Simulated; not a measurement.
# Mo_i (8-fold void) (+2) in a 56-atom cell of Na2MoO4 (Fd-3m), part 2 of 2

Aim: the structure, spin and electronic states of Mo_i (8-fold void) in Na2MoO4 (Fd-3m) with charge +2. The model is a cell of 56 host atoms with 1 Mo put in.

Plane-wave PAW DFT, PBEsol; relaxation and single points of a defect supercell at fixed charge in a uniform background.

So far: The starting structure; Relaxation, PBEsol.

### 3. Single point

Level of this step: plane-wave PAW DFT, PBEsol; single point of a charged defect supercell on the structure relaxed with PBEsol.

The relaxed structure is kept and the sampling changed to a 2×2×2 shifted mesh. This run also reports how far each state near the gap is spread, and the spin density at the nuclei.

The sampling is now a 2×2×2 shifted mesh.

qp2_M2.point/input.yaml

```yaml
crystal:
  checkpoint: "../qp2_M2.relax.run"
  host: checkpoint
total_charge: 2
basis:
  ecutwfc: 420
  xc_grid: 2
hamiltonian:
  xc: pbesol
kpoints:
  mp_grid: { grid: [2, 2, 2], shift: [0.5, 0.5, 0.5] }
magnetization:
  spin_polarized: true
  initial_magnetization: 2
  spin_locking: { lock_magnetization: hard }
scf:
  occupations: { method: fermi_dirac, width: 0.01 }
  max_iter: 100
output:
  forces: true
  eigenvalues: true
  charged_corrections:
    epsilon: 2.94
    static_epsilon: 6.43
    defect_position: [0.0, 1.0, 0.0]
  eigenstates: { localisation: true }
  populations: true
  efg: {}
checkpoint:
  read: "../qp2_M2.relax.run"
  write: "../qp2_M2.point.run"
  compress: false
  write_wavefunctions: false
  write_every: 100000
```

Command:

```bash
$ dft run input.yaml --threads 4 --pin off --max-ram 7536MiB --backend cpu --events-out ev --progress --plain --runs-dir out
```

Numbers of over 12 decimals in the logs are rounded to 6 here.

What it wrote:

```text
[...]
crystal.checkpoint: the structure is that of <dir>, a `relax` run, at its step 38: its result, under pbesol at a charge of 2 e; 57 atoms read, 0 with a starting moment; crystal.structure_sha256 for this input is
Mo: output.efg is read without spin–orbit coupling, which moves field gradients at and beside such atoms by some per cent and up to a factor of two; PAW files take it under magnetization.noncollinear and magnetization.spin_orbit
[...]
Crystal: 57 atoms, lattice volume = 750.032 Å³
Basis set: ecut = 420 eV, 14771 PW (Γ), exchange–correlation on 128×128×128 points (8 copies of the dense FFT grid, shifted against one another)
Bands: 288, of which v1, the nominal top of the filled ones, is band 230 counted from 1 (229 counted from 0)
Symmetry: 1 space group operations
[...]
k-points: 4 of 8 (time reversal used)
[...]
Stability of the state it starts from, as read at its close in the collinear treatment: not read negative (Ritz values of 1 − χ₀K, real part plus size of imaginary part, from 0.95 to 1.0, by its mixing steps under no symmetry); [...]
Starting moments: Σ|m| = 2 μB on 57 of 57 sites; this step starts from the density that it was given
[...]
iter 1 solved again at ethr=1.16e-7 eV; its pass at ethr=3.10e-3 eV (dr2=5.34e-4 eV) is discarded
[...]
SCF iter   6: F=-85683.299451 eV  HF=-85683.299451 eV  |F-HF|=1.31e-8  |Δ(HF+E_count)|=   1.29e-8  Δρ=1.33e-6 (↑1.33e-6 ↓1.05e-6)  dr2=5.16e-8  dr2_m=1.55e-9  M=2.000 μB ∫|m|=2.146 μB  ethr=2.17e-11  ⟨swp⟩=2.0  Hψ=6316  notcnv=0
SCF 1 converged in 6 iterations: F = -85683.299451 eV  dr2 = 5.16e-8
[...]
SCF converged after 6 iterations
[...]
Magnetization: 2.0000 μB (231.0000 up, 229.0000 down)
Absolute magnetization: 2.1573 μB (∫|ρ↑−ρ↓|, with the PAW one-centre terms)
[...]
Per-site moments (μB) at R_I (Å): [(0.00217305, 0.883828), (2.3104438084978827e-5, 0.952090), (4.302459018102199e-5, 0.955628), [... 54 left out ...]
Free energy (F): -85683.299451 eV
[...]
Internal energy: -85683.299451 eV  (E = F + TS)
E sigma→0 (E₀):  -85683.299451 eV
Fermi energy:    7.605940 (↑ 7.698108, ↓ 7.125958) eV
[...]
--- Forces (eV/Å), atoms counted from 1 ---
  atom   1  Na     0.00200982     0.00783823     0.00267250
  atom   2  Na     0.00064198     0.00155193    -0.00007922
  [... 3 atoms left out ...]
  atom   6  Na    -0.00331815    -0.00238036    -0.00091461
  [... 5 atoms left out ...]
  atom  12  Na     0.00074435     0.00124964     0.00132516
  [... 2 atoms left out ...]
  atom  15  Na    -0.00241123    -0.00112413    -0.00019391
  [... 12 atoms left out ...]
  atom  28  O      0.00401008     0.00398964     0.00279373
  [... 9 atoms left out ...]
  atom  38  O      0.00316589     0.00310930    -0.00061316
  [... 2 atoms left out ...]
  atom  41  O      0.00725127     0.00240521    -0.00572343
  [... 4 atoms left out ...]
  atom  46  O     -0.01585639    -0.00243490     0.00109144
  [... 8 atoms left out ...]
  atom  55  O      0.00416263     0.00201218    -0.00134934
  [... 1 atom left out ...]
  atom  57  Mo     0.01244432    -0.01217244     0.01050954
  max |Σ_I F_I| component: 4.85e-5 eV/Å
--- PAW observables at the nuclei: V_zz in 10²¹ V/m², potentials from the cell's mean, atoms counted from 1 ---
  atom   1  Na V_zz =    +1.497617   η = 0.9519   by run symmetry: allowed
            electrostatic potential = -979.073754 V   contact ρ = 5876.621679 e/Å³   contact ρ_s (e/Å³): all electrons +0.084056, valence +0.083164
  [... 8 lines on atoms farther from the defect left out ...]
  atom   6  Na V_zz =    -1.832267   η = 0.9054   by run symmetry: allowed
[...]
atom  12  Na V_zz =    +1.232927   η = 0.1417   by run symmetry: allowed
[...]
atom  15  Na V_zz =    +1.143054   η = 0.1871   by run symmetry: allowed
[...]
atom  28  O  V_zz =    +2.244572   η = 0.4924   by run symmetry: allowed
[...]
atom  38  O  V_zz =    +2.262294   η = 0.2036   by run symmetry: allowed
[...]
atom  41  O  V_zz =    -2.921682   η = 0.9824   by run symmetry: allowed
[...]
atom  46  O  V_zz =    +4.116989   η = 0.7242   by run symmetry: allowed
[...]
atom  55  O  V_zz =    +2.306859   η = 0.2439   by run symmetry: allowed
[...]
atom  57  Mo V_zz =    -6.341524   η = 0.5546   by run symmetry: allowed
[...]
--- Charged-cell corrections in eV (Makov–Payne, q = +2.000 e, ε = 2.940 of the electrons, 6.430 with the ions) ---
[...]
E_corr1          = +3.059000  (monopole, q²α_M/2εL)
  F Makov-Payne    = n/a  (the rows are of the electrons' constant alone; dft place-levels tells what screens the charge)
[...]
--- Band table (eV; the first three rows and the last of 8) ---
[...]
[... further k-points left out ...]
--- Löwdin populations: 57 sites ---
  site symbol       q [e]    m [muB]
     0     Na      8.2488     0.0028
     1     Na      8.2465     0.0003
  [... 3 atoms left out ...]
     5     Na      8.2527     0.0037
  [... 5 atoms left out ...]
    11     Na      8.2490    -0.0000
  [... 2 atoms left out ...]
    14     Na      8.2627     0.0051
  [... 12 atoms left out ...]
    27      O      6.7118     0.0006
  [... 9 atoms left out ...]
    37      O      6.7373    -0.0003
  [... 2 atoms left out ...]
    40      O      6.5755     0.0055
  [... 4 atoms left out ...]
    45      O      6.7107     0.0585
  [... 8 atoms left out ...]
    54      O      6.7181     0.0006
  [... 1 atom left out ...]
    56     Mo     12.9901     1.2445
  spilling = 0.004557 (of n_electrons = 460.000000)
```

Elapsed: 2.2 min, on 4 threads of Arm Neoverse V1, shared host; peak memory 4.2 GiB.

In the SCF lines HF is the Harris–Foulkes energy and dr2 the Hartree energy of the density residual, in eV; the loop may stop once dr2 is under the threshold and the program's other checks hold. Hψ counts applications of the Hamiltonian.

Under PBEsol at a 2×2×2 shifted mesh the largest force component on this structure is 0.02 eV/Å.

States next to the filling edge at the first k-point, on the run's own zero (eigenstates.tsv). The participation number counts the atoms that a state is spread over, of 57; bands count from 0.

| spin | band | energy (eV) | occupation | participation | largest share on | share |
| --- | --- | --- | --- | --- | --- | --- |
| down | 223 | 4.685 | 1.00 | 15.7 | O43 | 0.14 |
| down | 224 | 4.735 | 1.00 | 10.5 | O30 | 0.19 |
| down | 225 | 4.776 | 1.00 | 6.7 | O39 | 0.24 |
| down | 226 | 4.788 | 1.00 | 6.2 | O30 | 0.25 |
| down | 227 | 4.803 | 1.00 | 11.1 | O39 | 0.17 |
| down | 228 | 6.333 | 1.00 | 4.6 | Mo57 | 0.34 |
| down | 229 | 7.919 | 0.00 | 7.4 | Mo57 | 0.28 |
| down | 230 | 8.167 | 0.00 | 4.4 | Mo57 | 0.44 |
| down | 231 | 8.398 | 0.00 | 7.5 | Mo57 | 0.30 |
| down | 232 | 8.598 | 0.00 | 6.0 | Mo21 | 0.34 |
| down | 233 | 8.915 | 0.00 | 7.5 | Mo22 | 0.29 |
| up | 225 | 4.774 | 1.00 | 6.7 | O39 | 0.24 |
| up | 226 | 4.786 | 1.00 | 6.0 | O30 | 0.26 |
| up | 227 | 4.799 | 1.00 | 10.6 | O39 | 0.19 |
| up | 228 | 6.063 | 1.00 | 4.5 | Mo57 | 0.38 |
| up | 229 | 7.130 | 1.00 | 3.0 | Mo57 | 0.55 |
| up | 230 | 7.293 | 1.00 | 6.3 | Mo57 | 0.34 |
| up | 231 | 8.101 | 0.00 | 6.1 | Mo57 | 0.36 |
| up | 232 | 8.403 | 0.00 | 6.9 | Mo21 | 0.27 |
| up | 233 | 8.767 | 0.00 | 7.0 | Mo22 | 0.29 |
| up | 234 | 8.953 | 0.00 | 3.9 | Mo19 | 0.47 |
| up | 235 | 8.972 | 0.00 | 8.3 | Mo22 | 0.29 |

Under PBEsol at the first k-point of a 2×2×2 shifted mesh, the highest filled state is spin up, spread over 6 of 57 atoms, and the lowest empty one, 0.63 eV above it, is spin down, spread over 7 of 57 atoms.

Löwdin populations of the atoms near the centre, and their excess over far atoms of the same element, which can also hold differences between inequivalent host sites (the log counts sites from 0):

| atom | distance from the centre (Å) | electrons | excess |
| --- | --- | --- | --- |
| Na15 | 1.97 | 8.263 | 0.014 |
| O46 | 2.00 | 6.711 | 0.043 |
| Na12 | 2.11 | 8.249 | 0.000 |
| O55 | 2.25 | 6.718 | 0.051 |
| Mo57 | 2.26 | 12.990 | 0.579 |
| Na1 | 2.26 | 8.249 | 0.000 |
| O41 | 2.27 | 6.575 | -0.092 |
| Na6 | 2.29 | 8.253 | 0.004 |

The largest moments in the atoms' spheres: Mo57 0.60, Mo21 0.07, O29 0.06, O45 0.06, O50 0.05, O46 0.04 μB.

Contact couplings A = (2/3) μ0 ge μB gN μN ρs / (2S h), for each element's most abundant magnetic isotope:

| atom | isotope | distance from the centre (Å) | contact spin density (e/Å³) | A (MHz) |
| --- | --- | --- | --- | --- |
| O46 | 17O | 2.00 | 0.874 | -39.3 |
| Mo57 | 95Mo | 2.26 | 1.80 | -39.0 |
| Mo22 | 95Mo | 3.85 | 0.547 | -11.9 |
| Na6 | 23Na | 2.29 | 0.111 | 9.7 |
| Na1 | 23Na | 2.26 | 0.0841 | 7.4 |
| Mo21 | 95Mo | 4.17 | -0.316 | 6.8 |
| Mo19 | 95Mo | 4.40 | 0.154 | -3.3 |
| O45 | 17O | 4.95 | 0.0667 | -3.0 |
| O29 | 17O | 3.64 | 0.0554 | -2.5 |
| Na15 | 23Na | 1.97 | 0.0283 | 2.5 |

### 4. Outcome

```yaml
charge: +2
total_moment: 2.00 μB, locked in the input
energy_gained_in_the_first_finished_relaxation_of_this_state_as_set_up: 14.09 eV, from the start as set up
largest_displacement_from_the_places_given_at_the_start: 2.26 Å
neighbours_of_mo57: O 1.86, O 1.94, O 1.95, O 2.05, Mo 2.50, Na 2.87, Na 2.89 Å
highest_filled_state_at_the_first_k_point: spin up, spread over 6 of 57 atoms
lowest_empty_state_at_the_first_k_point: 0.63 eV above it, spin down, spread over 7 of 57 atoms
largest_contact_hyperfine_coupling: -39 MHz (17O, O46)
```

What this shows: At charge +2 the cell relaxes by 14.09 eV from its start (a figure that depends in part on that start) in its first finished relaxation; after the last one (PBEsol) atoms stand up to 2.26 Å from the places given at the start; at the first k-point the highest filled state is spread over 6 of 57 atoms and the lowest empty one lies 0.63 eV above it. The energy fell by 14.088 eV from the randomly displaced start; against the sites as typed, Mo57 ends farthest off, by 2.26 Å, once the mean shift is taken out. Mo57 ends 2.26 Å from where it was put, so the defect's name tells the start alone. What this leaves open: PBEsol makes the gap too small and tends to spread out bound carriers.

[Logs are printed without paths, hosts, clocks, repeated set-up lines and the standing remarks that a program may print on its own settings, such as how far it seeks lower states.]

[Hosts, paths, dates, database ids (printed as entryN), source tags and the programs' standing remarks are cut or masked in the printed files.]

[A defect's name tells the site on which it was built; relaxed atoms can leave that site.]

[For some hosts the program warned that the k-mesh of the response run may be too coarse for force constants and the static dielectric constant; such warnings are not shown here.]
